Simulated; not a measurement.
# Ir_W (−2) in a 56-atom cell of Na2WO4 (Fd-3m), part 2 of 2

One charge state (−2) of a substitutional impurity in Na2WO4 (Fd-3m), run in a cell of 56 host atoms with 1 W taken out and 1 Ir put in.

Plane-wave PAW DFT, PBEsol; relaxation and single points of a defect supercell at fixed charge in a uniform background.

So far: The structure; Relaxation, PBEsol.

### 3. Levels and charges at this geometry

Level of this step: plane-wave PAW DFT, PBEsol; single point of a charged defect supercell on the structure relaxed with PBEsol.

Defect states can disperse in a cell of this size, so the energy is taken again at a 2×2×2 shifted mesh, on the relaxed structure. This run also reports how far each state near the gap is spread, and the spin density at the nuclei.

The sampling is now a 2×2×2 shifted mesh.

The input, qm2_M1.point/input.yaml:

```yaml
crystal:
  checkpoint: "../qm2_M1.relax.run"
  host: checkpoint
total_charge: -2
basis:
  ecutwfc: 420
  xc_grid: 2
hamiltonian:
  xc: pbesol
kpoints:
  mp_grid: { grid: [2, 2, 2], shift: [0.5, 0.5, 0.5] }
magnetization:
  spin_polarized: true
  initial_magnetization: 1
  spin_locking: { lock_magnetization: hard }
scf:
  occupations: { method: fermi_dirac, width: 0.01 }
  max_iter: 60
output:
  forces: true
  eigenvalues: true
  charged_corrections:
    epsilon: 2.87
    static_epsilon: 6.09
    defect_position: [0.5, 0.5, 0.5]
  eigenstates: { localisation: true }
  populations: true
  efg: {}
  band_densities: [{ bands: [v1, v1] }, { bands: [c1, c1] }]
  write_density: true
  write_potential: true
  volumetric_format: npy
checkpoint:
  read: "../qm2_M1.relax.run"
  write: "../qm2_M1.point.run"
  compress: false
  write_wavefunctions: false
  write_every: 100000
```

Started as:

```
$ dft run input.yaml --threads 4 --pin off --max-ram 7536MiB --backend cpu --events-out ev --progress --plain --runs-dir out
```

Numbers of over 12 decimals in the logs are rounded to 6 here.

The log of the run:

```text
[...]
Warning: at least one further symmetry operation maps every atom of the structure, as the run holds it, onto an atom to within 4.26e-5 (fractional), and is not used: no operation is sought that the atoms, as the run holds them, miss by more than 2.00e-5, [...]
crystal.checkpoint: the structure is that of <dir>, a `relax` run, at its step 11: its result, under pbesol at a charge of -2 e; 56 atoms read, 0 with a starting moment; crystal.structure_sha256 for this input is
W, Ir: output.efg is read without spin–orbit coupling, which moves field gradients at and beside such atoms by some per cent and up to a factor of two; PAW files take it under magnetization.noncollinear and magnetization.spin_orbit
[...]
Crystal: 56 atoms, lattice volume = 755.835 Å³
Basis set: ecut = 420 eV, 14771 PW (Γ), exchange–correlation on 128×128×128 points (8 copies of the dense FFT grid, shifted against one another)
Bands: 283, of which v1, the nominal top of the filled ones, is band 227 counted from 1 (226 counted from 0)
Symmetry: 1 space group operations
[...]
k-points: 4 of 8 (time reversal used)
[...]
Stability of the state it starts from, as read at its close in the collinear treatment: not read negative (Ritz values of 1 − χ₀K, real part plus size of imaginary part, from 0.92 to 1.1, by its mixing steps under no symmetry); [...]
Starting moments: Σ|m| = 1 μB on 56 of 56 sites; this step starts from the density that it was given
[...]
iter 1 solved again at ethr=5.42e-7 eV; its pass at ethr=3.10e-3 eV (dr2=2.45e-3 eV) is discarded
[...]
SCF iter   8: F=-125171.061112 eV  HF=-125171.061112 eV  |F-HF|=2.63e-9  |Δ(HF+E_count)|=   3.74e-9  Δρ=3.76e-7 (↑3.09e-7 ↓3.76e-7)  dr2=3.63e-9  dr2_m=1.06e-10  M=1.000 μB ∫|m|=1.075 μB  ethr=1.37e-12  ⟨swp⟩=7.0  Hψ=10268  notcnv=0
SCF 1 converged in 8 iterations: F = -125171.061112 eV  dr2 = 3.63e-9
[...]
SCF converged after 8 iterations
[...]
Magnetization: 1.0000 μB (227.0000 up, 226.0000 down)
Absolute magnetization: 1.0782 μB (∫|ρ↑−ρ↓|, with the PAW one-centre terms)
[...]
Per-site moments (μB) at R_I (Å): [(0.00279979, 0.919380), (0.000484022, 0.973014), (5.172148109014065e-5, 0.937396), [... 53 left out ...]
Free energy (F): -125171.061112 eV
[...]
Internal energy: -125171.061112 eV  (E = F + TS)
E sigma→0 (E₀):  -125171.061112 eV
Fermi energy:    8.627952 (↑ 8.777255, ↓ 8.627945) eV
[...]
--- Forces (eV/Å), atoms counted from 1 ---
  atom   1  Na    -0.00006612    -0.00041799    -0.00030356
  atom   2  Na     0.00027832    -0.00035883    -0.00055369
  atom   3  Na     0.00018521    -0.00228307     0.00158945
  [... 1 atom left out ...]
  atom   5  Na    -0.00072781    -0.00104307    -0.00091593
  [... 3 atoms left out ...]
  atom   9  Na    -0.00025045    -0.00062470     0.00022879
  [... 1 atom left out ...]
  atom  11  Na     0.00112602    -0.00190718     0.00010468
  [... 12 atoms left out ...]
  atom  24  Ir    -0.00145333    -0.00243609    -0.00175140
  [... 17 atoms left out ...]
  atom  42  O      0.00277002    -0.00360341    -0.00377946
  [... 4 atoms left out ...]
  atom  47  O     -0.00449961     0.00178965    -0.00402584
  [... 4 atoms left out ...]
  atom  52  O     -0.00403550    -0.00337296     0.00258067
  atom  53  O      0.00335439     0.00190059     0.00326620
  [... 3 atoms left out ...]
  max |Σ_I F_I| component: 7.01e-5 eV/Å
--- PAW observables at the nuclei: V_zz in 10²¹ V/m², potentials from the cell's mean, atoms counted from 1 ---
  atom   1  Na V_zz =    -1.408543   η = 0.9916   by run symmetry: allowed
            electrostatic potential = -979.974912 V   contact ρ = 5876.464218 e/Å³   contact ρ_s (e/Å³): all electrons +0.136421, valence +0.134819
  [... 2 lines on atoms farther from the defect left out ...]
  atom   3  Na V_zz =    +1.027827   η = 0.8174   by run symmetry: allowed
[...]
atom   5  Na V_zz =    -1.402338   η = 0.9942   by run symmetry: allowed
[...]
atom   9  Na V_zz =    -1.408773   η = 0.9916   by run symmetry: allowed
[...]
atom  11  Na V_zz =    +1.027875   η = 0.8173   by run symmetry: allowed
[...]
atom  24  Ir V_zz =   -68.473412   η = 0.0003   by run symmetry: allowed
[...]
atom  42  O  V_zz =   -12.540498   η = 0.7051   by run symmetry: allowed
[...]
atom  47  O  V_zz =   -12.525559   η = 0.7057   by run symmetry: allowed
[...]
atom  52  O  V_zz =   -12.540613   η = 0.7052   by run symmetry: allowed
[...]
atom  53  O  V_zz =   +13.045932   η = 0.0010   by run symmetry: allowed
[...]
--- Charged-cell corrections in eV (Makov–Payne, q = -2.000 e, ε = 2.870 of the electrons, 6.090 with the ions) ---
[...]
E_corr1          = +3.125568  (monopole, q²α_M/2εL)
  F Makov-Payne    = n/a  (the rows are of the electrons' constant alone; dft place-levels tells what screens the charge)
[...]
--- Band table (eV; the first three rows and the last of 8) ---
[...]
[... further k-points left out ...]
--- Löwdin populations: 56 sites ---
  site symbol       q [e]    m [muB]
     0     Na      8.2864     0.0059
     1     Na      8.2698     0.0012
     2     Na      8.2780     0.0003
  [... 1 atom left out ...]
     4     Na      8.2864     0.0059
  [... 3 atoms left out ...]
     8     Na      8.2864     0.0059
  [... 1 atom left out ...]
    10     Na      8.2780     0.0003
  [... 12 atoms left out ...]
    23     Ir     15.6937     0.3531
  [... 17 atoms left out ...]
    41      O      6.8919     0.0198
  [... 4 atoms left out ...]
    46      O      6.8918     0.0202
  [... 4 atoms left out ...]
    51      O      6.8919     0.0198
    52      O      7.0533     0.3099
  [... 3 atoms left out ...]
  spilling = 0.004955 (of n_electrons = 453.000000)
--- Band densities, each state counted as filled ---
  window                                       electrons  max residual (eV)  cut levels
  bands: [v1, v1]                    1.000000 + 1.000000             1.6e-4           0
  bands: [c1, c1]                    1.000000 + 1.000000             5.2e-5           2
```

Elapsed: 2.8 min, on 4 threads of Arm Neoverse V1, shared host; peak memory 4.4 GiB; 10 min of CPU time.

In the SCF lines HF is the Harris–Foulkes energy and dr2 the Hartree energy of the density residual, in eV; the loop may stop once dr2 is under the threshold and the program's other checks hold. Hψ counts applications of the Hamiltonian.

Under PBEsol at a 2×2×2 shifted mesh the largest force component on this structure is 0.02 eV/Å.

From eigenstates.tsv, first k-point; energies on the run's zero. The participation number counts the atoms that a state is spread over, of 56; bands count from 0.

```tsv
spin	band	energy (eV)	occupation	participation	largest share on	share
down	220	4.954	1.00	6.1	O42	0.23
down	221	4.958	1.00	3.8	O42	0.30
down	222	6.723	1.00	2.1	O53	0.68
down	223	6.725	1.00	2.1	O53	0.68
down	224	8.277	1.00	3.3	Ir24	0.50
down	225	8.277	1.00	3.3	Ir24	0.50
down	226	8.983	0.00	6.1	Ir24	0.33
down	227	9.389	0.00	11.7	W22	0.18
down	228	9.389	0.00	11.7	W23	0.23
down	229	9.424	0.00	10.4	Ir24	0.26
down	230	9.424	0.00	10.5	Ir24	0.25
up	221	4.947	1.00	3.8	O42	0.30
up	222	6.556	1.00	2.0	O53	0.70
up	223	6.557	1.00	2.0	O53	0.70
up	224	8.139	1.00	3.2	Ir24	0.50
up	225	8.140	1.00	3.2	Ir24	0.50
up	226	8.225	1.00	5.2	Ir24	0.35
up	227	9.373	0.00	13.0	Ir24	0.18
up	228	9.373	0.00	13.3	Ir24	0.18
up	229	9.387	0.00	17.0	Ir24	0.15
up	230	9.387	0.00	16.7	Ir24	0.16
up	231	9.421	0.00	16.0	W21	0.12
```

Under PBEsol at the first k-point of a 2×2×2 shifted mesh, the highest filled state is spin down, spread over 3 of 56 atoms, and the lowest empty one, 0.71 eV above it, is spin down, spread over 6 of 56 atoms.

Löwdin populations of the atoms near the centre, and their excess over far atoms of the same element, which can also hold differences between inequivalent host sites (the log counts sites from 0):

```tsv
atom	distance from the centre (Å)	electrons	excess
Ir24	0.42	15.694	-
O53	1.72	7.053	0.309
O47	1.93	6.892	0.148
O42	1.94	6.892	0.148
O52	1.94	6.892	0.148
Na5	3.54	8.286	0.016
Na1	3.55	8.286	0.016
Na9	3.55	8.286	0.016
```

The largest moments in the atoms' spheres: O53 0.24, Ir24 0.16, O40 0.02, O47 0.02, O42 0.02, O52 0.02 μB.

Isotropic hyperfine couplings from the contact spin densities (Fermi contact term with core polarisation, no dipolar part), the largest:

```tsv
atom	isotope	distance from the centre (Å)	contact spin density (e/Å³)	A (MHz)
Ir24	193Ir	0.42	11.6	150.3
O53	17O	1.72	1.03	-92.8
W20	183W	3.76	2.00	55.8
O40	17O	5.57	0.278	-24.9
Na9	23Na	3.55	0.136	23.9
Na1	23Na	3.55	0.136	23.9
Na5	23Na	3.54	0.136	23.9
O28	17O	3.77	0.0768	-6.9
O36	17O	3.77	0.0767	-6.9
O32	17O	3.78	0.0767	-6.9
```

Spin density in the ac plane at fractional y = 0.500, through the centre, with atoms of W and Ir within 0.45 Å of it.

Ten even steps from '_' (0.00 e/Å³) to '@' (0.25 e/Å³), each cell a mean:
```
____________________________________________________
____________________________________________________
____________________________________________________
____________________________________________________
____________________________________________________
____________________________________________________
____________________________________________________
____________________________________________________
____________________________________________________
________________________..::________________________
__________________________::::..____________________
______________________..%%@@::::____________________
________________________**%%....____________________
__________________________..________________________
____________________________________________________
____________________________________________________
____________________________________________________
____________________________________________________
____________________________________________________
____________________________________________________
____________________________________________________
____________________________________________________
____________________________________________________
____________________________________________________
```
Columns run along a (9.1 Å), rows up along c (9.1 Å). Atoms in or near the plane, at fractional coordinates: W at (0.00, 0.00), Ir at (0.53, 0.53).

Electrostatic potential energy in the ac plane at fractional y = 0.500, through the centre, with atoms of W and Ir within 0.45 Å of it. With pseudopotentials it is smooth inside the atoms' cores, unlike the true potential.

Values in eV, 13 rows by 16 columns, each cell a mean:
```
-42 -19   5  10  10   9   8   9   9   8   9  10  10   8  -8 -38
 -4   4   9  11  10   8   8   8   9   8   8  10  11  10   6  -1
 10  10  11  11  10   9   9  10  10  10  10  10  11  11  11  10
 10  10  10  10  11  11  11  11  10  11  11  11  10  10  10  10
  9   8   8  10  12  12  10   3  -4   3  10  11  10   9   8   9
  8   8   8  10  12  12   6 -26 -44 -32   2  11  10   9   8   9
  9   8   8  10  12  13   7 -25 -43 -35   0  10  10   9   8   9
  9   8   7   9  12  13  11   5  -3   1   9  11  10   8   8   8
  9   9   8   9  12  13  13  13  12  12  12  12  10   9   8   9
 10  10  10  10  11  11  11  12  12  12  11  11  11  10  10  10
  9  10  11  11  10   9   8   9   9   9   9  10  11  11  10   9
-14  -1   8  11  10   8   7   8   8   7   8   9  11  10   3 -10
-45 -25   4  10  10   9   9   8   8   8   9  10  10   7 -12 -43
```
Columns run along a (9.1 Å; values clipped at the 3rd and 97th percentile), rows up along c (9.1 Å). Atoms in or near the plane, at fractional coordinates: W at (0.00, 0.00), Ir at (0.53, 0.53).

Valence density in the ac plane at fractional y = 0.500, through the centre, with atoms of W and Ir within 0.45 Å of it. It is the smooth field of the valence electrons, not physical close to the nuclei.

Ten steps, logarithmic in the rise over the least value, from '_' (0.0 e/Å³) to '@' (8.3 e/Å³), each cell a mean:
```
%%%%**--::..______________________________..::==##%%
##**==--::..______....________......______..::--++##
==------::..____......________........____..::----==
::::::::....____......________........____..::::::::
..........________..____________....________........
____________________________________________________
____________________..______......__________________
____......______..........::::::::....____......____
____......____....::::::--==++==--::..____........__
____......____....::--==**%%%%**==::..____........__
________________..::--++%%@@@@%%++--..______________
__________________..--**%%@@@@%%++::..______________
________________..::--==##%%%%**==::..______________
______....______..::----==++++==--::..______....____
____........__....::----::------::::..____........__
____......______..::::::......::::....____........__
________________..........__........________....____
____________________________________________________
____....______________________________________..____
....::::..________....__________....______....::....
--------::..____........______........____..::------
**++==--::..______....________......______..::--==++
%%##++--::..______________________________..::==**%%
%%%%**--..________________________________..::++##%%
```
Columns run along a (9.1 Å), rows up along c (9.1 Å). Atoms in or near the plane, at fractional coordinates: W at (0.00, 0.00), Ir at (0.53, 0.53).

From the caveats of place-levels on the PBEsol run of this state at a 2×2×2 shifted mesh, each cut to its opening words:

- charge −2 (1 μB): it parts from the run that its charge is read beside by 2 carriers, of which the mean alone is read, by its potential at epsilon 2.87, taken for that of held [...]
- charge −2 (1 μB): its alignment with the host at atomic sites is doubtful: the mean over the far sites moves by -0.1716 eV from their farther parts to their nearer, more than [...]
- charge −2 (1 μB): its displacements don't fall off away from the defect: farther atoms stand 0.08 Å off the host's places

### 4. What came out

| Property | Result |
| --- | --- |
| charge | −2 |
| total moment | 1.00 μB, locked in the input |
| energy gained in the first finished relaxation of this state as set up | 3.20 eV, from the randomly displaced start |
| largest displacement from the ideal sites | 0.42 Å |
| neighbours of Ir24 | O 1.85, O 1.85, O 1.85, O 2.15, W 3.33, O 3.40, O 3.40, O 3.40 Å |
| move of Ir24 off its site | 0.42 Å |
| highest filled state at the first k-point | spin down, spread over 3 of 56 atoms |
| lowest empty state at the first k-point | 0.71 eV above it, spin down, spread over 6 of 56 atoms |
| largest contact hyperfine coupling | 150 MHz (193Ir, Ir24) |

In words: At charge −2 the cell relaxes by 3.20 eV from its start (a figure that depends in part on that start) in its first finished relaxation; after the last one (PBEsol) atoms stand up to 0.42 Å from the ideal sites; at the first k-point the highest filled state is spread over 3 of 56 atoms and the lowest empty one lies 0.71 eV above it. place-levels (PBEsol) holds charge −2 at 1 μB, and puts (−1/−2) at 5.30 eV above the valence top, with a gap of 4.98 eV. The energy fell by 3.202 eV from the randomly displaced start; against the sites as typed, Ir24 ends farthest off, by 0.42 Å, once the mean shift is taken out. Against a neutral run at the same places, place-levels reads the difference in charge as narrow (1.24 Å where it is widest against the cell, wide from 1.58 Å); the carrier so read can be that of either run. What this leaves open: PBEsol makes the gap too small and tends to spread out bound carriers; spin–orbit coupling, which can matter with heavy atoms, is left out.

[Logs are printed without paths, hosts, clocks, repeated set-up lines and the standing remarks that a program may print on its own settings, such as how far it seeks lower states.]

[Hosts, paths, dates, database ids (printed as entryN), source tags and the programs' standing remarks are cut or masked in the printed files.]

[A defect's name tells the site on which it was built; relaxed atoms can leave that site.]

[For some hosts the program warned that the k-mesh of the response run may be too coarse for force constants and the static dielectric constant; such warnings are not shown here.]
